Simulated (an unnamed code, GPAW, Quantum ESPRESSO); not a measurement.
# Angle-resolved view of monolayer PdS2, part 2 of 8

How far below the vacuum do the levels of monolayer PdS2 lie, and where along the normal do they sit? Spin–orbit coupling is left out of the bands unless a step names it.

unnamed code, Quantum ESPRESSO 7.5 and GPAW 26.7.0; DFT, PBEsol, plane-wave PAW, default files, scalar-relativistic (the session's first sound run).

So far, gap on the k-mesh (eV): step 3 (relaxing the atoms) 1.40.

### 4. Bands by layer

The main run: bands along the zone's path, the projected DOS and the planar potential.

File input.yaml:

```yaml
crystal:
  lattice:
    - [5.3577124963, 0.0, 0.0]
    - [0.0, 5.4705292357, 0.0]
    - [0.0, 0.0, 16.12965]
  atoms:
    - { symbol: S, position: [0.8961074688, 0.8884681342, 0.5402966453] }
    - { symbol: S, position: [0.6038925312, 0.3884681342, 0.5402966453] }
    - { symbol: Pd, position: [0.0, 0.5, 0.5] }
    - { symbol: Pd, position: [0.5, 0.0, 0.5] }
    - { symbol: S, position: [0.3961074688, 0.6115318658, 0.4597033547] }
    - { symbol: S, position: [0.1038925312, 0.1115318658, 0.4597033547] }
kpoints:
  mp_grid: { grid: [6, 6, 1] }
scf:
  occupations: { method: fermi_dirac, width: 0.02 }
  n_extra_bands: 9
hamiltonian:
  xc: pbesol
  pseudopotentials: { kind: paw }
output:
  forces: true
  write_potential: true
  volumetric_format: []
  efg: { contact_densities: true }
  dos:
    projected: true
    de: 0.05
    e_range: [-30, 12]
    method: { smearing: { sigma: 0.12, scheme: gaussian } }
  eigenstates:
    kpoints:
      - [0.5, 0.0, 0.0]
      - [0.45833333, 0.0, 0.0]
      - [0.41666667, 0.0, 0.0]
      - [0.375, 0.0, 0.0]
      - [0.33333333, 0.0, 0.0]
      - [0.29166667, 0.0, 0.0]
      # [... 40 more points ...]
      - [0.5, 0.08333333, 0.0]
      - [0.5, 0.04166667, 0.0]
    e_range: [-8.0, 6.0]
    unfold:
      supercell_matrix: [[1, 0, 0], [0, 1, 0], [0, 0, 1]]
      layers:
        axis: 3
        edges: [0.211713, 0.428704, 0.462801, 0.537199, 0.571295, 0.788286]
```

On the command line:

```
$ dft run input.yaml --threads 4 --pin off --max-ram 12288MiB --backend cpu --events-out ev --progress --plain --runs-dir out
```

Numbers of over 12 decimals in the logs are rounded to 6 here.

The program printed:

```text
[...]
Pd: output.efg is read without spin–orbit coupling, which moves field gradients at and beside such atoms by some per cent and up to a factor of two; PAW files take it under magnetization.noncollinear and magnetization.spin_orbit
[...]
Crystal: 6 atoms, lattice volume = 472.752 Å³
Basis set: ecut = 420 eV, 9235 PW (Γ), exchange–correlation on 72×80×216 points (8 copies of the dense FFT grid, shifted against one another)
Bands: 39, of which v1, the nominal top of the filled ones, is band 30 counted from 1 (29 counted from 0)
Symmetry: 4 space group operations
[...]
k-points: 16 of 36
[...]
SCF iter   1: F=—  HF=-17354.611176 eV  |F-HF|=—  |Δ(HF+E_count)|=         —  Δρ=3.20e-3  dr2=3.79e-2  ethr=1.77e-3  ⟨swp⟩=9.2  Hψ=3342  notcnv=0  defer=3
[...]
SCF iter   7: F=-17354.605227 eV  HF=-17354.605227 eV  |F-HF|=6.81e-9  |Δ(HF+E_count)|=   6.21e-7  Δρ=1.54e-6  dr2=1.41e-8  ethr=1.67e-10  ⟨swp⟩=20.7  Hψ=5762  notcnv=0
SCF 1 converged in 7 iterations: F = -17354.605227 eV  dr2 = 1.41e-8
[...]
NSCF: frozen V_eff on 48 k-points
SCF converged after 7 iterations
Free energy (F): -17354.605227 eV
[...]
Internal energy: -17354.605227 eV  (E = F + TS)
E sigma→0 (E₀):  -17354.605227 eV
Fermi energy:    -1.375724 eV
[...]
--- Forces (eV/Å), atoms counted from 1 ---
  atom   1  S      0.01413579    -0.00724647     0.00025716
  atom   2  S     -0.01413579    -0.00724647     0.00025716
  atom   3  Pd    -0.00000000     0.00000000     0.00000000
  atom   4  Pd     0.00000000    -0.00000000     0.00000000
  atom   5  S      0.01413579     0.00724647    -0.00025716
  atom   6  S     -0.01413579     0.00724647    -0.00025716
  max |Σ_I F_I| component: 3.47e-18 eV/Å
--- PAW observables at the nuclei: V_zz in 10²¹ V/m², potentials from the cell's mean, atoms counted from 1 ---
  atom   1  S  V_zz =   +18.247146   η = 0.6131   by run symmetry: allowed
            electrostatic potential = -1622.167269 V   contact ρ = 19704.613726 e/Å³
  atom   2  S  V_zz =   +18.247146   η = 0.6131   by run symmetry: allowed
            electrostatic potential = -1622.167269 V   contact ρ = 19704.613726 e/Å³
  atom   3  Pd V_zz =    -3.075162   η = 0.6308   by run symmetry: allowed
            electrostatic potential = -7232.195409 V   contact ρ = 864355.305717 e/Å³
  atom   4  Pd V_zz =    -3.075162   η = 0.6308   by run symmetry: allowed
            electrostatic potential = -7232.195409 V   contact ρ = 864355.305717 e/Å³
  atom   5  S  V_zz =   +18.247146   η = 0.6131   by run symmetry: allowed
            electrostatic potential = -1622.167269 V   contact ρ = 19704.613726 e/Å³
  atom   6  S  V_zz =   +18.247146   η = 0.6131   by run symmetry: allowed
            electrostatic potential = -1622.167269 V   contact ρ = 19704.613726 e/Å³
--- Band table (eV; the first three rows and the last of 16) ---
  k-point 0: bands = [... 26 lower, -3.6286, -2.9881, -2.9254, -2.0839, 0.1262, 0.3178, 0.5640, 1.2638, ... 5 higher]
  k-point 1: bands = [... 26 lower, -3.6390, -3.0902, -2.9254, -2.1359, 0.0014, 0.2151, 0.4412, 1.2690, ... 5 higher]
  k-point 2: bands = [... 26 lower, -3.5824, -3.2605, -2.8035, -2.1809, -0.1665, -0.1143, 0.4477, 1.0087, ... 5 higher]
  k-point 15: bands = [... 26 lower, -3.4460, -3.4460, -3.0118, -3.0118, -0.6830, -0.6830, 1.4026, 1.4026, ... 5 higher]
```

The job ended after 8.7 s (4 threads of AMD EPYC 9R14 (Zen 4), shared host; peak memory 1.1 GiB; 32 s of CPU time).

Numbers from this step:

```yaml
free_energy: -17354.6052 eV
fermi_energy: -1.376 eV
gap_on_the_k_mesh: 1.394 eV
zero_of_energy: valence-band maximum
share_of_occupied_states_in_no_projected_shell: 0.0155 of the occupied states in the window
ionisation_potential_upper_face: 5.583 eV
upper_vacuum_level_less_the_lowest_empty_level_kohn_sham_affinity: 4.189 eV
ionisation_potential_lower_face: 5.583 eV
```

A(k,E), total over k along the path and E. Zero: valence-band maximum.

Ten even steps from '0' (0.1 eV⁻¹) to '9' (6.8 eV⁻¹), each cell a mean:
```
222344322222236620000000000012
222222344444431133443333344322
000000000000000000000111000000
000000000000000000001333100000
443322221112210013442111334444
000234444432224431000000000000
333322211234444442100000023333
110000000000000001344444321011
000000000000000000000000000000
111111111111100000000000000001
332110000111234444200000134433
001344444444322223577555410000
887542222235778876556898888888
444555544566544444458878843344
554456667864310002554323356655
444334665211245676432222344444
124653111344444310000000000111
433234444444444444311112444334
111112333222334444577786311000
333333334442210000000000123333
222221000013443333321111122222
221121222110000001122333322222
```
Columns: k along the path (Å⁻¹) from 0 to 2.32; rows upwards: E (eV) from -7.00 to 5.66.

A(k,E), top over k along the path and E. Zero: valence-band maximum.

Ten even steps from '_' (0.01 eV⁻¹) to '@' (1.13 eV⁻¹), each cell a mean:
```
======++####++============++@@@@==..__________________..--==
----------==****##******++==::..--++++++++++++++****##**++--
______________....______________________....::....__________
________________________________________..------..__________
::--::::::..................____..::==--::......----------::
______::----======--::::::::------..________________________
::::::::............::::::::::::::..________________....::::
____________________________________......______..__________
____________________________________________________________
__....................______________________________________
::::..______________......::--------::__________..--------::
______..::::::::::::::::....____....::++++======--..________
----::....____________..::::::::::::::::::--==--------------
............______........____________..::::..::::..______..
..............::::::....__________..::..__________..........
----::....::----::..____..::::::--::..____________..::::----
__..::----::______..::::::::::..____________________________
..........::::::::::::::::::::::::::::..______..::::::......
__________........................::::==++++++==::..________
......................____________________________..........
______________________..............________________________
____________________________________________________________
```
Columns: k along the path (Å⁻¹) from 0 to 2.32; rows upwards: E (eV) from -7.00 to 5.66.

A(k,E), middle over k along the path and E. Zero: valence-band maximum.

Ten even steps from '_' (0.05 eV⁻¹) to '@' (3.94 eV⁻¹), each cell a mean:
```
__________________________..::::..__________________________
____________................____..::::::..................__
____________________________________________________________
__________________________________________..::..____________
------::::..................______..::::..____..::::--------
______..::::::----::::......::::::__________________________
::::--::::::::....::::--==========::..__________..::--------
....______________________________::--====++++++==::..____..
____________________________________________________________
..................__________________________________________
--::::..____________......::--------::__________..----------
____..--================--::....::--++****==------..________
%%%%##**==----::::----**##%%@@@@%%****++**%%@@%%%%%%%%%%%%%%
++==++**************%%##**++++++++++++**%%@@%%@@%%++====++++
****++++**%%%%%%@@@@##++--..______::++**++==--====**####****
======----==****++::....::++****####++==--------============
..::--++++--......--======------..____________________......
==----::------------======----------::....____::----------==
........::::------::::::--==========++********==--....____..
==----------==========--::..____________________..::------==
::::::::::..________..--====----------::::........::::::::::
::::..::::::::::::::..____________....::------------::::::::
```
Columns: k along the path (Å⁻¹) from 0 to 2.32; rows upwards: E (eV) from -7.00 to 5.66.

Peaks of A(k,E) at the labelled points: for each region the eleven nearest the zero at most, each over 6 % of that point's highest, and the highest may be left out; weight and spread sum the levels within three half widths or 0.3 eV, so near peaks share levels. Peaks of the spectral function, the first 40 of 132 rows:

```csv
point,weight on,E (eV),A (1/eV),weight near the peak,rms spread of levels (eV)
X,total,-5.42,8.066,2,0
X,total,-4.3,8.115,2,0
X,total,-3.42,8.249,2,0
X,total,-2.82,8.399,2,0
X,total,-2.34,8.428,2,0
X,total,-1.66,9.417,4,0.09
X,total,-1.5,9.477,4,0.09
X,total,-0.18,8.055,2,0
X,total,1.72,8.008,2,0
X,total,3.14,7.986,2,0
X,total,5.16,7.899,2,0
X,top,-5.42,0.569,0.141,0
X,top,-4.3,0.594,0.146,0
X,top,-3.42,1.101,0.273,0
X,top,-2.82,0.339,0.077,0
X,top,-2.34,0.301,0.068,0
X,top,-1.66,0.536,0.251,0.089
X,top,-1.5,0.656,0.251,0.089
X,top,-0.18,1.044,0.261,0
X,top,1.72,0.815,0.203,0
X,top,3.14,0.959,0.24,0
X,top,5.16,2.37,0.601,0
X,middle,-5.42,4.802,1.191,0
X,middle,-4.3,4.786,1.181,0
X,middle,-3.42,3.867,0.923,0
X,middle,-2.82,5.853,1.405,0
X,middle,-2.34,5.918,1.413,0
X,middle,-1.68,5.951,2.343,0.089
X,middle,-1.5,5.143,2.343,0.089
X,middle,-0.18,4.066,1.008,0
X,middle,1.72,4.068,1.016,0
X,middle,3.14,4.077,1.022,0
X,middle,5.16,1.617,0.408,0
Γ,total,-3.18,7.024,3,0.127
Γ,total,-2.94,6.096,3,0.147
Γ,total,-2.8,5.976,3,0.153
Γ,total,-2.58,5.202,2,0.114
Γ,total,-2.24,8.218,2,0.012
Γ,total,-1.56,4.281,1,0
Γ,total,-0.88,7.07,2,0.031
```

The DOS has structure finer than the step of the table below, so its rows give means over 1 eV, whole bins alone (the curve runs from -17.4 to 5.68 eV). Peaks (eV: height): total -6.4: 9.92, -3.0: 7.56, -2.3: 10.5, -1.5: 11.3; Pd 4d -6.4: 2.53, -3.0: 4.74, -2.3: 8.09, -1.5: 7.92; S 3p -6.4: 6.97, -4.5: 4.89, 1.8: 3.56, 3.1: 4.78; S 3s -14.8: 6.07, -11.4: 5.86; Pd 5p* 3.1: 0.897, 4.8: 6.16, 5.5: 4.33.

* holds the states left over by the projection beside any projected weight of its own. DOS against E, zero at the valence-band maximum; means over each step; values in states/eV/cell:

```csv
E (eV),total,Pd 4d,S 3p,S 3s,Pd 5p*,Pd 5s
-16,0.279,0.00820,0.0235,0.245,9.5e-5,9.2e-4
-15,3.71,0.142,0.413,3.13,0.00633,0.00412
-14,0.0123,0.00117,0.00142,0.00967,9.2e-6,4.8e-7
-13,0,0,0,0,0,0
-12,1.87,0.189,0.218,1.44,0.0132,0.00508
-11,2.13,0.131,0.227,1.76,0.0172,0.00240
-10,0,0,0,0,0,0
-9,0,0,0,0,0,0
-8,0,0,0,0,0,0
-7,1.11,0.328,0.735,0.0223,0.0171,0.00485
-6,3.95,1.11,2.67,0.0846,0.0738,0.0146
-5,4.57,1.43,2.83,0.228,0.0715,0.00683
-4,4.11,1.38,2.51,0.136,0.0810,0.00669
-3,5.88,3.59,2.03,0.157,0.0954,0.00219
-2,8.75,6.34,2.15,0.121,0.146,0.00223
-1,5.76,3.13,2.36,0.102,0.161,0.00780
0,1.88,0.477,1.32,0.0109,0.0662,0.00197
1,0.377,0.140,0.194,0.0239,0.0191,1.5e-4
2,3.77,0.956,2.34,0.212,0.256,5.0e-4
3,3.78,0.322,2.78,0.210,0.467,3.8e-4
4,0.125,0.00675,0.0605,0.00366,0.0540,1.3e-5
5,4.17,0.0523,0.254,0.0186,3.84,4.6e-4
```

This run's widths, added to any smearing of the DOS itself: Gaussian 0.3 eV, Lorentzian 0.2 eV plus 0.03 an eV of depth. The intensity by binding energy, zero at the valence-band maximum; values in % of the maximum within 13 eV:

```csv
binding energy (eV),21.2 eV,40.8 eV,1486.7 eV,8047.8 eV
-1,1.91,1.54,1.68,1.46
0,22.8,13.5,15.8,12.6
1,60.3,51.9,54.7,45.4
2,90.6,91.9,92.0,73.7
3,67.9,63.2,65.4,54.8
4,36.4,24.5,28.4,25.3
5,40.1,24.9,30.4,29.4
6,28.8,16.5,20.1,17.6
7,9.78,5.76,7.08,6.62
8,1.76,1.22,1.70,2.34
9,0.860,0.754,1.38,2.82
10,0.536,0.845,2.38,6.50
11,-,4.21,17.0,52.9
12,-,4.37,15.3,45.7
13,-,0.821,2.90,8.65
14,-,1.24,5.29,16.6
15,-,5.42,27.0,87.7
16,-,1.15,5.62,18.2
17,-,0.327,1.34,4.15
```

Maxima picked by a test of local sharpness, so broad peaks and shoulders can be missing; peaks within 0.45 eV of a curve's cut are left out. Valence peaks, by row:

```csv
photon energy (eV),binding energy (eV),height (% of the maximum within 13 eV),main shell,its share (%)
21.2,6.399,39.94,S 3p,59.78
21.2,4.449,48.06,S 3p,55.26
21.2,2.299,97.25,Pd 4d,83.49
21.2,1.599,100,Pd 4d,80.19
40.8,14.9,5.596,S 3s,62.28
40.8,11.5,8.63,Pd 4d,52.38
40.8,6.399,21.61,Pd 4d,90.06
40.8,5.249,25.93,Pd 4d,92.49
40.8,4.399,28.68,Pd 4d,91.32
40.8,2.299,100,Pd 4d,98.47
40.8,1.599,99.12,Pd 4d,98.12
1487,14.95,27.42,S 3s,90.83
1487,11.5,32.66,S 3s,84.03
1487,6.399,26.75,Pd 4d,69.21
1487,5.199,30.95,Pd 4d,73.46
1487,4.449,34.94,Pd 4d,70.91
1487,2.299,99.87,Pd 4d,93.82
1487,1.599,100,Pd 4d,92.53
8048,14.95,88.98,S 3s,97.86
8048,11.5,100,S 3s,95.94
8048,6.399,23.2,Pd 4d,61.5
8048,4.449,32.4,Pd 4d,58.93
8048,2.299,80.38,Pd 4d,89.84
8048,1.599,80.95,Pd 4d,88.12
```

From the valence-band maximum. Table of planar mean, electrostatic potential by z:

```csv
z (Å),"planar mean, electrostatic potential (eV)"
0.0,5.58
0.5,5.58
1.0,5.58
1.5,5.58
2.0,5.58
2.5,5.58
3.0,5.58
3.5,5.58
4.0,5.58
4.5,5.58
5.0,5.56
5.5,5.49
6.0,5.15
6.5,3.48
7.0,-2.22
7.5,-8.80
8.0,-13.1
8.5,-10.4
9.0,-3.83
9.5,2.40
10.0,4.95
10.5,5.45
11.0,5.55
11.5,5.58
12.0,5.58
12.5,5.58
13.0,5.58
13.5,5.58
14.0,5.58
14.5,5.58
15.0,5.58
15.5,5.58
```

The intensity has structure finer than the step of the table below, so its rows give means over 1 eV, whole bins alone (the curve runs from -17.4 to 1.38 eV). Peaks (eV: height): S K-beta -4.5: 100.0; S K-beta, E along x -6.3: 99.9; S K-beta, E along y -6.3: 115, -1.6: 79.2; S K-beta, E along z -4.4: 125, -0.3: 110; S L2,3 -14.9: 88.8, -11.5: 99.1.

Shapes are the site's partial DOS without matrix elements, which overweights lines from ligand s bands. Intensity against emission energy less the core level's binding energy, zero at the valence-band maximum; means over each step; values in % of the unpolarised maximum:

```csv
emission energy less the core level's binding energy (eV),S K-beta,"S K-beta, E along x","S K-beta, E along y","S K-beta, E along z","S L2,3",Pd L-beta2
-16,3.32,2.47,3.06,4.42,18.3,2.24
-15,7.83,6.05,7.48,9.97,71.5,2.95
-14,3.88,3.38,3.97,4.28,16.2,3.24
-13,2.77,2.97,3.31,2.03,6.31,3.86
-12,7.15,8.73,9.62,3.09,45.8,5.24
-11,7.58,8.75,10.6,3.39,51.3,5.90
-10,3.70,4.08,4.71,2.30,4.73,6.16
-9,4.42,4.96,5.41,2.89,1.55,7.83
-8,8.88,10.2,11.6,4.84,0.897,12.0
-7,38.6,46.1,56.2,13.4,1.50,20.9
-6,76.3,94.6,97.2,37.0,3.30,32.7
-5,89.7,93.9,80.8,94.3,7.33,44.5
-4,84.4,76.8,69.1,107,5.06,60.2
-3,73.1,67.0,61.5,90.8,5.43,85.0
-2,73.7,73.7,75.8,71.5,4.19,97.9
-1,76.4,65.1,63.9,100,3.67,75.4
0,45.9,31.2,26.9,79.6,0.613,41.3
```

Sums over each group's atoms; left-over states aren't shared out by site. Site centres, by row:

```csv
group,element,shell,occupied states,centre of occupied part (eV),centre up to the window's top (eV)
layer 1,S,3s,3.719,-12.18,-11.3
layer 1,S,3p,8.74,-4.013,-2.389
layer 2,Pd,5s,0.05973,-6.156,-5.915
layer 2,Pd,4d,18.25,-2.987,-2.597
layer 3,S,3s,3.719,-12.18,-11.3
layer 3,S,3p,8.74,-4.013,-2.389
```

[end of part 2 of 8]

[Logs are printed without paths, hosts, clocks, repeated set-up lines and the standing remarks that a program may print on its own settings, such as how far it seeks lower states.]

[Hosts, paths, dates, database ids (printed as entryN), source tags and the programs' standing remarks are cut or masked in the printed files.]

[Maps of the electrostatic potential energy from the unnamed code leave out the sawtooth potential of an applied field or a dipole correction, so their vacuum need not be flat; work functions include it.]
